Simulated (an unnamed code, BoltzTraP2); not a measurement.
# Band extrema and thermoelectric coefficients of InP

How do electrons and holes move in InP? Find the band edges, their curvature and the transport coefficients against doping.

Main program and level: unnamed code; DFT LDA, scalar-relativistic, plane waves, PAW.

Report form: the programs' logs are mostly left out.

### Step 1. The structure

The structure is hexagonal, space group P6_3mc (No. 186). The conventional cell has a = 4.168 Å, b = 4.168 Å, c = 6.840 Å, α = 90.00°, β = 90.00°, γ = 120.00°. In has 4 P at 2.55 to 2.56 Å nearest. P has 4 In at 2.55 to 2.56 Å nearest. Farther neighbours are not listed.

### Step 2. A first look on a coarse mesh

A cheap first run: it tells metal from semiconductor and sets the mesh and the occupations of what follows.

input.yaml

```yaml
crystal:
  lattice:
    - [4.168111, 0.0, 0.0]
    - [-2.084055, 3.60969, 0.0]
    - [0.0, 0.0, 6.83999]
  atoms:
    - { symbol: In, position: [0.666667, 0.333333, 0.500196] }
    - { symbol: In, position: [0.333333, 0.666667, 0.000196] }
    - { symbol: P, position: [0.666667, 0.333333, 0.874805] }
    - { symbol: P, position: [0.333333, 0.666667, 0.374805] }
kpoints:
  mp_grid: { grid: [6, 6, 4] }
hamiltonian:
  xc: lda
scf:
  occupations: { method: gaussian, width: 0.1 }
output:
  forces: true
  stress: true
  eigenvalues: true
```

On the command line:

```sh
> dft run input.yaml --threads 2 --pin off --max-ram 5120MiB --backend cpu --events-out ev --progress --plain --runs-dir out
```

Elapsed: 1.7 s, on 2 threads of AMD EPYC 7B13 (Zen 3), shared host; peak memory 0.37 GiB.

Numbers from this step:

| Quantity | Value |
| --- | --- |
| free energy | -12367.0346 eV |
| pressure | -2.611 GPa |
| energy per atom | -3091.7587 eV |
| volume per atom | 25.73 Å³ |
| VBM k | 0, 0, 0 |
| CBM k | 0, 0, 0 |
| gap on the ground-state mesh | 0.4187 eV |
| direct gap on the ground-state mesh | 0.4187 eV |

The cell starts stretched (-2.6 GPa), and the mesh shows a gap of 0.42 eV.

### Step 3. Relaxing the structure

Gaps and masses hang on the geometry, which is therefore relaxed at this level first.

input.yaml, the sections that differ from step 2:

```yaml
kpoints:
  mp_grid: { grid: [12, 12, 6] }
scf:
  occupations: { method: gaussian, width: 0.02 }
output:
  forces: true
  stress: true
  eigenvalues: true
  write_density: true
  write_potential: true
  elf: true
  volumetric_format: npy
relax:
  adjacent_minimum: "off"
  f_tol: 0.005
  max_steps: 80
  cell: { stress_tol: 0.05 }
# crystal, hamiltonian: as in step 2
```

Elapsed: 33 s, on 2 threads; peak memory 0.5 GiB.

Step by step:

| step | energy less that of the first step (eV) | largest force component (eV/Å) | pressure (GPa) | volume (Å³) |
| --- | --- | --- | --- | --- |
| 1 | 0.0000 | 0.0067 | -2.60 | 102.91 |
| 2 | -0.0330 | 0.0042 | 0.72 | 97.88 |
| 3 | -0.0350 | 0.0009 | -0.05 | 98.93 |
| 4 | -0.0350 | 0.0000 | 0.00 | 98.86 |
| 5* | -0.0342 | 0.0000 | 0.00 | 98.86 |

Relaxation steps marked * repeat the geometry before them on a plane-wave basis chosen anew for their cell, so energy and pressure can jump there.

The run keeps the 12 symmetry operations that it works with, so distortions that break them were not tested.

| conventional cell, symmetrised | before | after | change |
| --- | --- | --- | --- |
| a (Å) | 4.168 | 4.111 | -1.4 % |
| b (Å) | 4.168 | 4.111 | -1.4 % |
| c (Å) | 6.840 | 6.755 | -1.2 % |
| volume (Å³/atom) | 25.73 | 24.72 | -3.9 % |

Final coordinates:

```xyz
4
Lattice="4.1110 0.0000 0.0000 -2.0555 3.5603 0.0000 0.0000 0.0000 6.7545" Properties=species:S:1:pos:R:3 pbc="T T T"
In    2.0555    1.1868    3.3795
In    0.0000    2.3735    0.0022
P     2.0555    1.1868    5.9080
P     0.0000    2.3735    2.5307
```

This step gave:

```yaml
free_energy: -12367.0840 eV
pressure: -0.004844 GPa
energy_per_atom: -3091.7710 eV
volume_per_atom: 24.72 Å³
gap_on_the_ground_state_mesh: 0.6414 eV
direct_gap_on_the_ground_state_mesh: 0.6414 eV
```

Valence density in the ac plane at fractional y = 0.333, with atoms of In and P within 0.2 Å of it. It is the smooth field of the valence electrons, not physical close to the nuclei.

Ten steps, logarithmic in the rise over the least value, from '0' (0 e/Å³) to '9' (11 e/Å³), each cell a mean:
```
22222233433432
21112234323433
11111234202333
11001234323332
10000123444332
00000123343321
00000012333211
00000012333211
00000123555421
10001135787632
11111246899742
21111246999743
22222235888642
22222224566432
22222122333221
11111111111111
11111000000000
00110000000000
00000000000000
00100000000000
11111000111000
11111111222211
12221222333322
```
Columns run along a (4.1 Å), rows up along c (6.8 Å). Atoms in or near the plane, at fractional coordinates: In at (0.67, 0.50), P at (0.67, 0.87).

Electrostatic potential energy in the ac plane at fractional y = 0.333, with atoms of In and P within 0.2 Å of it. With pseudopotentials it is smooth inside the atoms' cores, unlike the true potential.

Values in eV, 23 rows by 14 columns, each cell a mean:
```
  7   5   4   5   6   7   3  -6 -27 -36 -31 -14   2   6
  7   7   6   6   7   6  -1 -21 -45 -47 -46 -33  -4   5
  8   8   8   8   8   7  -4 -30 -47 -47 -47 -41  -8   4
  9  10  10  10   9   7  -1 -24 -47 -47 -47 -36  -5   5
 10  10  11  10  10   9   4  -6 -28 -37 -31 -15   2   7
 10  11  11  11  11  10   7   3  -4  -8  -5   1   7   9
 11  11  11  11  11  10   9   7   4   3   4   6   8  10
 10  11  11  11  10   9   7   5   0  -2   0   3   7   9
  9  10  11  11  10   8   3  -5 -17 -21 -19 -10   2   7
  8  10  10  10   9   6  -4 -19 -32 -35 -33 -26  -7   4
  8   9  10  10   8   5 -10 -27 -37 -37 -37 -33 -15   1
  7   9   9   9   8   5 -11 -29 -37 -37 -37 -34 -16   0
  7   8   8   8   8   5  -6 -22 -34 -36 -35 -29 -10   3
  8   7   7   7   8   7   2  -9 -22 -27 -24 -15   0   5
  8   8   7   7   8   8   6   2  -4  -7  -5   0   5   8
  9   8   8   8   9   9   9   8   6   5   6   7   9   9
 10  10   9   9  10  10  10  10   9   9   9   9  10  10
 10  10  10  10  10  11  11  11  10  10  10  11  11  11
 10  10  10  10  10  10  11  11  11  11  11  11  11  11
  9   9   8   9   9  10  10  11  11  11  11  11  11  10
  8   7   7   7   8   9  10  10  10  10  10  10  10   9
  7   6   5   5   7   8   9   8   7   6   7   8   9   9
  6   5   4   4   6   7   7   5   0  -4  -2   3   7   8
```
Columns run along a (4.1 Å; values clipped at the 3rd and 97th percentile), rows up along c (6.8 Å). Atoms in or near the plane, at fractional coordinates: In at (0.67, 0.50), P at (0.67, 0.87).

ELF in the ac plane at fractional y = 0.333, with atoms of In and P within 0.2 Å of it. It is the smooth field of the valence electrons, not physical close to the nuclei.

Ten even steps from '0' (0.00) to '9' (0.89), each cell a mean:
```
42223699756897
53224799302798
53225797000598
52124787201688
41113688878887
21002478999975
10001256777753
10001233333332
11001222222222
22222222101222
34443222000122
45665321000122
57776422000123
67777522222223
67776532232234
56665432222224
45554321111112
23433110000001
12222100000001
12221111111111
22222223333322
22222356666654
32223478888875
```
Columns run along a (4.1 Å), rows up along c (6.8 Å). Atoms in or near the plane, at fractional coordinates: In at (0.67, 0.50), P at (0.67, 0.87).

### Step 4. Tighter thresholds

The runs that follow take small differences, which need a base closer to rest than an ordinary relaxation gives.

input.yaml

```yaml
crystal:
  lattice:
    - [4.1110284962, -2.847e-07, 0.0]
    - [-2.0555140015, 3.5602552558, 0.0]
    - [0.0, 0.0, 6.7545190589]
  atoms:
    - { symbol: In, position: [0.6666666667, 0.3333333333, 0.5003283693] }
    - { symbol: In, position: [0.3333333333, 0.6666666667, 0.0003283693] }
    - { symbol: P, position: [0.6666666667, 0.3333333333, 0.8746726307] }
    - { symbol: P, position: [0.3333333333, 0.6666666667, 0.3746726307] }
kpoints:
  mp_grid: { grid: [12, 12, 6] }
hamiltonian:
  xc: lda
scf:
  occupations: { method: fixed }
output:
  forces: true
  stress: true
  eigenvalues: true
relax:
  adjacent_minimum: "off"
  f_tol: 0.001
  max_steps: 60
  cell: { stress_tol: 0.01 }
```

The job ended after 13 s (2 threads; peak memory 0.49 GiB).

Little changed from the start: no atom moved by 0.005 Å and no cell edge by 0.1 %.

### Step 5. Bands over the whole zone

A mesh of 18×18×10 points at fixed density shows where the extrema lie and feeds the interpolation.

input.yaml, the sections that differ from step 4:

```yaml
kpoints:
  mp_grid: { grid: [12, 12, 6] }
  band_path:
    path:
      - [[0.0, 0.0, 0.0], [0.5, 0.0, 0.0], [0.33333333, 0.33333333, 0.0], [0.0, 0.0, 0.0], [0.0, 0.0, 0.5], [0.5, 0.0, 0.5], [0.33333333, 0.33333333, 0.5], [0.0, 0.0, 0.5]]
      - [[0.5, 0.0, 0.5], [0.5, 0.0, 0.0]]
      - [[0.33333333, 0.33333333, 0.5], [0.33333333, 0.33333333, 0.0]]
    npoints: 8
scf:
  occupations: { method: gaussian, width: 0.01 }
  n_extra_bands: 10
output:
  eigenvalues: true
  boltztrap: { nscf_kmesh: [18, 18, 10] }
checkpoint:
  read: start.run
  write: ck
  compress: false
  write_wavefunctions: false
  write_every: 100000
# crystal, hamiltonian: as in step 4
# relax: removed
```

Elapsed: 24 s, on 2 threads; peak memory 0.59 GiB; 47 s of CPU time.

Electronic bands along the path, in eV, zero at the Fermi level of the run; v1 is the highest filled band, c1 the lowest empty one:

| point | v4 | v3 | v2 | v1 | c1 | c2 | c3 | c4 |
| --- | --- | --- | --- | --- | --- | --- | --- | --- |
| Γ | -1.40 | -0.44 | -0.32 | -0.32 | 0.32 | 0.78 | 3.50 | 3.50 |
| halfway | -3.24 | -2.20 | -1.19 | -0.90 | 1.72 | 2.02 | 3.69 | 4.08 |
| M | -4.00 | -2.77 | -2.41 | -1.38 | 1.35 | 2.12 | 3.21 | 4.34 |
| halfway | -4.03 | -3.33 | -2.54 | -2.18 | 2.52 | 2.71 | 3.15 | 4.76 |
| K | -4.42 | -3.02 | -3.02 | -2.77 | 2.04 | 3.95 | 3.95 | 5.87 |
| halfway | -3.69 | -2.78 | -1.40 | -1.33 | 2.48 | 2.78 | 3.31 | 3.58 |
| Γ | -1.40 | -0.44 | -0.32 | -0.32 | 0.32 | 0.78 | 3.50 | 3.50 |
| halfway | -1.27 | -1.27 | -0.51 | -0.51 | 0.94 | 1.42 | 3.66 | 3.66 |
| A | -0.92 | -0.92 | -0.92 | -0.92 | 1.37 | 1.37 | 4.12 | 4.12 |
| halfway | -2.41 | -2.41 | -1.64 | -1.64 | 2.00 | 2.00 | 3.66 | 3.66 |
| L | -2.24 | -2.24 | -2.17 | -2.17 | 1.28 | 1.28 | 2.84 | 2.84 |
| halfway | -3.15 | -3.15 | -1.97 | -1.97 | 1.88 | 1.88 | 3.61 | 3.61 |
| H | -3.75 | -3.75 | -1.86 | -1.86 | 2.10 | 2.10 | 4.18 | 4.18 |
| halfway | -2.35 | -2.35 | -2.19 | -2.19 | 2.59 | 2.59 | 3.61 | 3.61 |
| A | -0.92 | -0.92 | -0.92 | -0.92 | 1.37 | 1.37 | 4.12 | 4.12 |
| jump to L | -2.24 | -2.24 | -2.17 | -2.17 | 1.28 | 1.28 | 2.84 | 2.84 |
| halfway | -3.38 | -2.61 | -2.02 | -1.64 | 1.29 | 1.48 | 3.46 | 3.76 |
| M | -4.00 | -2.77 | -2.41 | -1.38 | 1.35 | 2.12 | 3.21 | 4.34 |
| jump to H | -3.75 | -3.75 | -1.86 | -1.86 | 2.10 | 2.10 | 4.18 | 4.18 |
| halfway | -4.24 | -3.11 | -2.47 | -2.47 | 2.69 | 3.01 | 3.01 | 5.28 |
| K | -4.42 | -3.02 | -3.02 | -2.77 | 2.04 | 3.95 | 3.95 | 5.87 |

The path shows a direct gap of 0.64 eV (valence top at Γ, conduction bottom at Γ).

### Step 6. Locating the extrema

An extremum need not lie on a mesh point. Small steps around each candidate give slope and curvature, and a Newton step moves towards the true extremum.

input.yaml, the sections that differ from step 5:

```yaml
kpoints:
  mp_grid: { grid: [12, 12, 6] }
output:
  eigenvalues: true
  eigenstates:
    kpoints:
      - [0.0, -0.5, 0.4]
      - [0.030431689, -0.515215843, 0.4]
      - [-2.0e-09, -0.473645383, 0.4]
      - [0.0, -0.5, 0.45]
      - [0.021518452, -0.492123697, 0.4]
      - [0.021518455, -0.529394754, 0.4]
      - [0.021518454, -0.510759226, 0.435355339]
      - [0.021518454, -0.510759226, 0.364644661]
      - [-1.0e-09, -0.481364472, 0.435355339]
      - [-1.0e-09, -0.481364472, 0.364644661]
      - [-0.030431689, -0.484784157, 0.4]
      - [2.0e-09, -0.526354617, 0.4]
      - [0.0, -0.5, 0.35]
      - [-0.021518452, -0.507876303, 0.4]
      - [-0.021518455, -0.470605246, 0.4]
      - [-0.021518454, -0.489240774, 0.364644661]
      - [-0.021518454, -0.489240774, 0.435355339]
      - [1.0e-09, -0.518635528, 0.364644661]
      - [1.0e-09, -0.518635528, 0.435355339]
# crystal, hamiltonian, scf, checkpoint: as in step 5
```

It took 6.9 s on 2 threads; peak memory 0.49 GiB.

### Step 7. Locating the extrema

input.yaml, the sections that differ from step 6:

```yaml
output:
  eigenvalues: true
  eigenstates:
    kpoints:
      - [0.0, -0.5, 0.369993674]
      - [0.010143896, -0.505071948, 0.369993674]
      - [-1.0e-09, -0.491215128, 0.369993674]
      - [0.0, -0.5, 0.386660341]
      - [0.007172817, -0.497374566, 0.369993674]
      - [0.007172818, -0.509798251, 0.369993674]
      - [0.007172818, -0.503586409, 0.381778787]
      - [0.007172818, -0.503586409, 0.358208561]
      - [0.0, -0.493788157, 0.381778787]
      - [0.0, -0.493788157, 0.358208561]
      - [-0.010143896, -0.494928052, 0.369993674]
      - [1.0e-09, -0.508784872, 0.369993674]
      - [0.0, -0.5, 0.353327007]
      - [-0.007172817, -0.502625434, 0.369993674]
      - [-0.007172818, -0.490201749, 0.369993674]
      - [-0.007172818, -0.496413591, 0.358208561]
      - [-0.007172818, -0.496413591, 0.381778787]
      - [0.0, -0.506211843, 0.358208561]
      - [0.0, -0.506211843, 0.381778787]
# crystal, kpoints, hamiltonian, scf, checkpoint: as in step 6
```

It took 7 s on 2 threads; peak memory 0.45 GiB.

### Step 8. Curvature at the band edges

Central differences along 13 directions give the curvature at each extremum. Two step lengths are used, which the caption names.

input.yaml, the sections that differ from step 7:

```yaml
output:
  eigenvalues: true
  eigenstates:
    kpoints:
      - [0.0, 0.0, 0.0]
      - [0.005234324, -0.002617162, 0.0]
      - [0.0, 0.004533058, 0.0]
      - [0.0, 0.0, 0.008600121]
      - [0.003701226, 0.001354743, 0.0]
      - [0.003701226, -0.005055969, 0.0]
      - [0.003701226, -0.001850613, 0.006081204]
      - [0.003701226, -0.001850613, -0.006081204]
      [... 151 more points cut here ...]
# crystal, kpoints, hamiltonian, scf, checkpoint: as in step 7
```

It took 17 s on 2 threads; peak memory 0.53 GiB.

This step gave:

| Quantity | Value |
| --- | --- |
| gap | 0.6414 eV |
| least direct gap at the extrema | 0.6414 eV |

Principal masses from central differences at 0.008 and 0.03 1/Å; none where several bands meet, where no mass tensor could be fitted or where the gap at the point is too small for a parabola. Band extrema:

| band | point | k1 | k2 | k3 | valleys in the zone | degeneracy | E - E_VBM (eV) | direct gap there (eV) | m1 (m_e) | m2 (m_e) | m3 (m_e) | DOS mass of one valley (m_e) | conductivity mass (m_e) | non-parabolicity (1/eV) |
| --- | --- | --- | --- | --- | --- | --- | --- | --- | --- | --- | --- | --- | --- | --- |
| conduction | Γ | 0 | 0 | 0 | 1 | 1 | 0.6414 | 0.6414 | 0.0499 | 0.0549 | 0.0549 | 0.0532 | 0.0531 | 1.5 |
| conduction | (0,-0.5,0.37) | 0 | -0.5 | 0.371 | 6 | 1 | 1.398 | 2.971 | 0.212 | 0.22 | 3.32 | 0.537 | 0.314 | - |
| valence | Γ | 0 | 0 | 0 | 1 | 2 | 0 | 0.6414 | - | - | - | - | - | - |

Cartesian directions of the cell. Directional masses, by row:

| band | point | branch from the edge | offset from the edge (eV) | m along 100 (m_e) | m along 010 (m_e) | m along 001 (m_e) | m along 110 (m_e) | m along 101 (m_e) | m along 011 (m_e) | m along 111 (m_e) |
| --- | --- | --- | --- | --- | --- | --- | --- | --- | --- | --- |
| conduction | Γ | 1 | 0 | 0.0549 | 0.0549 | 0.0499 | 0.0549 | 0.0523 | 0.0523 | 0.0531 |
| conduction | (0,-0.5,0.37) | 1 | 0 | 0.22 | 3.22 | 0.213 | 0.413 | 0.216 | 0.4 | 0.314 |
| valence | Γ | 1 | 0 | 0.999 | 1.01 | 0.972 | 1 | 0.986 | 0.989 | 0.993 |
| valence | Γ | 2 | 0 | 0.0522 | 0.0522 | 0.972 | 0.0522 | 0.101 | 0.101 | 0.0771 |

The refined gap is 0.641 eV, within a few meV of the value on the ground-state mesh.

[end of part 1 of 2]

[Launcher and loader lines and one remark on files are left out of these logs.]

[Logs are printed without paths, hosts, clocks, repeated set-up lines and the standing remarks that a program may print on its own settings, such as how far it seeks lower states.]

[Hosts, paths, dates, database ids (printed as entryN), source tags and the programs' standing remarks are cut or masked in the printed files.]
